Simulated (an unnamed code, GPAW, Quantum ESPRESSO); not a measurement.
# Bands by layer and vacuum level of the (100) face of fcc Ag (10-atom slab), part 3 of 9

Aim: the bands that angle-resolved photoemission would see on the (100) face of fcc Ag (10-atom slab), and the vacuum level.

From the literature, measured:
- Work function, bare Ag(001) substrate: 4.36 eV (photoemission secondary electron cut-off; sputtered and annealed single crystal in UHV). “Tunable Energy Level Alignment in the Multilayers of Carboxylic Acids on Silver”, 2022, arxiv:2204.02141.
- Work function, clean Ag(100) surface: 4.38 eV (synchrotron photoelectron spectroscopy, secondary electron cut-off; sputtered and annealed single crystal in UHV). “Robust Dipolar Layers between Organic Semiconductors and Silver for Energy-Level Alignment”, 2023, arxiv:2312.08233.
- Work function, clean Ag(100): 4.64 eV (photoelectric measurement; bulk silver surface, earlier work; Literature value quoted for comparison). Quoted in “Spatial inhomogeneity and temporal dynamics of a 2D electron gas in interaction with a 2D adatom gas”, 2016, arxiv:1610.05007.

unnamed code, Quantum ESPRESSO 7.5 and GPAW 26.7.0; DFT, PBEsol, plane-wave PAW, default files, scalar-relativistic (the session's first sound run).

So far, work function, upper face (eV): step 3 (relaxation) 4.39; step 4 (layer-resolved bands, DOS and potential) 4.38.

### Step 5. With spin–orbit coupling

This step: DFT, PBEsol, plane-wave PAW, default files, with spin-orbit coupling (unnamed code).

Spin–orbit coupling splits and shifts levels of heavy atoms, so the bands are solved again with spinors.

input.yaml reads:

```yaml
crystal:
  lattice:
    - [2.8888847545, 0.0, 0.0]
    - [-2.8888847545, 2.8888847545, 0.0]
    - [0.0, 0.0, 31.38475]
  atoms:
    - { symbol: Ag, position: [1.0, 1.0, 0.7881425395] }
    - { symbol: Ag, position: [1.0, 0.5, 0.7254757143] }
    - { symbol: Ag, position: [1.0, 1.0, 0.6613939294] }
    - { symbol: Ag, position: [1.0, 0.5, 0.597631015] }
    - { symbol: Ag, position: [1.0, 1.0, 0.532543672] }
    - { symbol: Ag, position: [1.0, 0.5, 0.467456328] }
    - { symbol: Ag, position: [1.0, 1.0, 0.402368985] }
    - { symbol: Ag, position: [1.0, 0.5, 0.3386060706] }
    - { symbol: Ag, position: [1.0, 1.0, 0.2745242857] }
    - { symbol: Ag, position: [1.0, 0.5, 0.2118574605] }
kpoints:
  mp_grid: { grid: [18, 18, 1] }
  band_path:
    path:
      - [[0.5, 0.0, 0.0], [0.0, 0.0, 0.0], [0.0, 0.5, 0.0]]
      - [[0.5, 0.5, 0.0], [0.0, 0.0, 0.0], [0.5, -0.5, 0.0]]
    npoints: 15
scf:
  occupations: { method: fermi_dirac, width: 0.05 }
  n_extra_bands: 22
hamiltonian:
  xc: pbesol
  pseudopotentials: { kind: paw_fr }
output:
  forces: true
  write_potential: true
  volumetric_format: []
  fatbands: true
magnetization:
  noncollinear: true
  spin_orbit: true
```

The run is started by

```console
$ dft run input.yaml --threads 8 --pin off --max-ram 22528MiB --backend cpu --events-out ev --progress --plain --runs-dir out
```

Numbers of over 12 decimals in the logs are rounded to 6 here.

The program printed:

```text
[...]
non-collinear run that drives no moment, with spin-orbit: no starting moment large enough to seed its density (crystal.atoms[].spin), no starting occupations that ask for one, no magnetisation constraint and no magnetic field, so the semilocal B_xc is pinned to zero
Crystal: 10 atoms, lattice volume = 261.926 Å³
Basis set: ecut = 420 eV, 5093 PW (Γ), exchange–correlation on 40×60×432 points (8 copies of the dense FFT grid, shifted against one another)
Bands: 212, of which v1, the nominal top of the filled ones, is band 190 counted from 1 (189 counted from 0)
Symmetry: 16 space group operations + 16 with time reversal
[...]
k-points: 55 of 324
Projection manifold: j_resolved (fully-relativistic pseudo-atomic orbitals)
[...]
SCF iter   1: F=—  HF=-75247.664614 eV  |F-HF|=—  |Δ(HF+E_count)|=         —  Δρ=6.37e-2  dr2=1.16e1  dr2_m=0.00e0 (ungated)  ethr=3.10e-3  |M|=0.00e0 ∫|m|=0.00e0 μB  |m|>n=0.0e0 m-floor=0.0e0 τ_xc=0.0e0  β_m=1.00  ⟨swp⟩=9.5  Hψ=31461  notcnv=0  defer=294
[...]
spin=Noncollinear: LDOS preconditioning applied to the charge; magnetization (m_x, m_y, m_z) channels mix plain (no charge-response kernel on spin).
SCF iter   2: F=—  HF=-75249.924183 eV  |F-HF|=—  |Δ(HF+E_count)|=    2.26e0  Δρ=9.11e-2  dr2=1.76e1  dr2_m=0.00e0 (ungated)  ethr=3.10e-3  |M|=0.00e0 ∫|m|=0.00e0 μB  |m|>n=0.0e0 m-floor=0.0e0 τ_xc=0.0e0  β_m=0.58  ⟨swp⟩=3.0  Hψ=14650  notcnv=0  defer=686
[...]
SCF iter   9: F=-75244.416316 eV  HF=-75244.416316 eV  |F-HF|=2.67e-8  |Δ(HF+E_count)|=   2.80e-7  Δρ=4.35e-6  dr2=6.14e-8  dr2_m=0.00e0 (ungated)  ethr=5.26e-11  |M|=0.00e0 ∫|m|=0.00e0 μB  |m|>n=0.0e0 m-floor=0.0e0 τ_xc=0.0e0  ⟨swp⟩=16.2  Hψ=51016  notcnv=0
SCF 1 converged in 9 iterations: F = -75244.416316 eV  dr2 = 6.14e-8
[...]
SCF converged after 9 iterations
Magnetization: |M| = 0.0000 μB,  M = (+0.0000, +0.0000, +0.0000) μB
Absolute magnetization: 0.0000 μB (∫|m|)
  site 0: m = (+0.0000, +0.0000, +0.0000) μB, |m| = 0.0000 μB  (R = 1.17 Å)
  site 1: m = (+0.0000, +0.0000, +0.0000) μB, |m| = 0.0000 μB  (R = 1.17 Å)
  site 2: m = (+0.0000, +0.0000, +0.0000) μB, |m| = 0.0000 μB  (R = 1.18 Å)
  site 3: m = (+0.0000, +0.0000, +0.0000) μB, |m| = 0.0000 μB  (R = 1.18 Å)
  site 4: m = (+0.0000, +0.0000, +0.0000) μB, |m| = 0.0000 μB  (R = 1.19 Å)
  site 5: m = (+0.0000, +0.0000, +0.0000) μB, |m| = 0.0000 μB  (R = 1.19 Å)
  site 6: m = (+0.0000, +0.0000, +0.0000) μB, |m| = 0.0000 μB  (R = 1.18 Å)
  site 7: m = (+0.0000, +0.0000, +0.0000) μB, |m| = 0.0000 μB  (R = 1.18 Å)
  site 8: m = (+0.0000, +0.0000, +0.0000) μB, |m| = 0.0000 μB  (R = 1.17 Å)
  site 9: m = (+0.0000, +0.0000, +0.0000) μB, |m| = 0.0000 μB  (R = 1.17 Å)
Free energy (F): -75244.416316 eV
[...]
Internal energy: -75244.394777 eV  (E = F + TS)
E sigma→0 (E₀):  -75244.405547 eV
Entropy (-TS):   -0.021540 eV (-2.154 meV/atom)
Fermi energy:    9.680793 eV
[...]
--- Forces (eV/Å), atoms counted from 1 ---
  atom   1  Ag     0.00000000     0.00000000    -0.02222469
  atom   2  Ag     0.00000000     0.00000000     0.00593536
  atom   3  Ag     0.00000000     0.00000000     0.02112212
  atom   4  Ag     0.00000000     0.00000000    -0.15428514
  atom   5  Ag     0.00000000     0.00000000    -0.00204633
  atom   6  Ag     0.00000000     0.00000000     0.00204633
  atom   7  Ag     0.00000000     0.00000000     0.15428514
  atom   8  Ag     0.00000000     0.00000000    -0.02112212
  atom   9  Ag     0.00000000     0.00000000    -0.00593536
  atom  10  Ag     0.00000000     0.00000000     0.02222469
  max |Σ_I F_I| component: 1.04e-17 eV/Å
--- Band table (eV; the first three rows and the last of 55) ---
  k-point 0: bands = [... 186 lower, 6.9095, 6.9095, 7.0734, 7.0734, 7.1682, 7.1682, 7.3288, 7.3288, ... 18 higher]
  k-point 1: bands = [... 186 lower, 6.8829, 6.8829, 7.0362, 7.0362, 7.1136, 7.1136, 7.5129, 7.5129, ... 18 higher]
  k-point 2: bands = [... 186 lower, 6.9472, 6.9472, 7.0229, 7.0229, 7.0446, 7.0446, 7.8828, 7.8828, ... 18 higher]
  k-point 54: bands = [... 186 lower, 11.8973, 11.8973, 12.7772, 12.7772, 12.7772, 12.7772, 13.7770, 13.7770, ... 18 higher]
```

Wall time 6.9 min (8 threads of Arm Neoverse V2, shared host); peak memory 7.3 GiB; 55 min of CPU time.

This step gave:

```
free energy               : -75244.4163 eV
energy at zero smearing   : -75244.4055 eV
smearing term TS          : 0.02154 eV
Fermi energy              : 9.681 eV
work function, upper face : 4.383 eV
work function, lower face : 4.383 eV
```

Electronic bands along the path, in eV, zero at the Fermi level; # counts the bands kept:

```tsv
point	#55	#56	#61	#62	#65	#66	#69	#70
(½,0)	1.66	1.66	3.10	3.10	4.10	4.10	5.19	5.19
0.47 of the way	-2.70	-2.70	-0.72	-0.72	1.20	1.20	3.58	3.58
Γ	-2.94	-2.94	-2.61	-2.61	-2.35	-2.35	0.00	0.00
0.47 of the way	-2.85	-2.85	-2.71	-2.71	-0.78	-0.78	1.69	1.69
(0,½)	-0.57	-0.57	-0.51	-0.51	-0.49	-0.49	0.08	0.08
jump to (½,½)	-0.57	-0.57	-0.51	-0.51	-0.49	-0.49	0.08	0.08
0.47 of the way	0.02	0.02	1.23	1.23	1.95	1.95	2.52	2.52
Γ	-2.94	-2.94	-2.61	-2.61	-2.35	-2.35	0.00	0.00
0.47 of the way	-2.85	-2.85	-2.71	-2.71	-0.78	-0.78	1.69	1.69
(½,−½)	-0.57	-0.57	-0.51	-0.51	-0.49	-0.49	0.08	0.08
```

The two runs compared:

```tsv
quantity	this run	base run	difference
work function, upper face (eV)	4.3825	4.3775	0.00500
work function, lower face (eV)	4.3825	4.3775	0.00500
```

Of the bands kept, 18 cross the Fermi level on this path (spinor bands, one electron each).

(Continued in part 4 of 9.)

[Logs are printed without paths, hosts, clocks, repeated set-up lines and the standing remarks that a program may print on its own settings, such as how far it seeks lower states.]

[Hosts, paths, dates, database ids (printed as entryN), source tags and the programs' standing remarks are cut or masked in the printed files.]

[Maps of the electrostatic potential energy from the unnamed code leave out the sawtooth potential of an applied field or a dipole correction, so their vacuum need not be flat; work functions include it.]
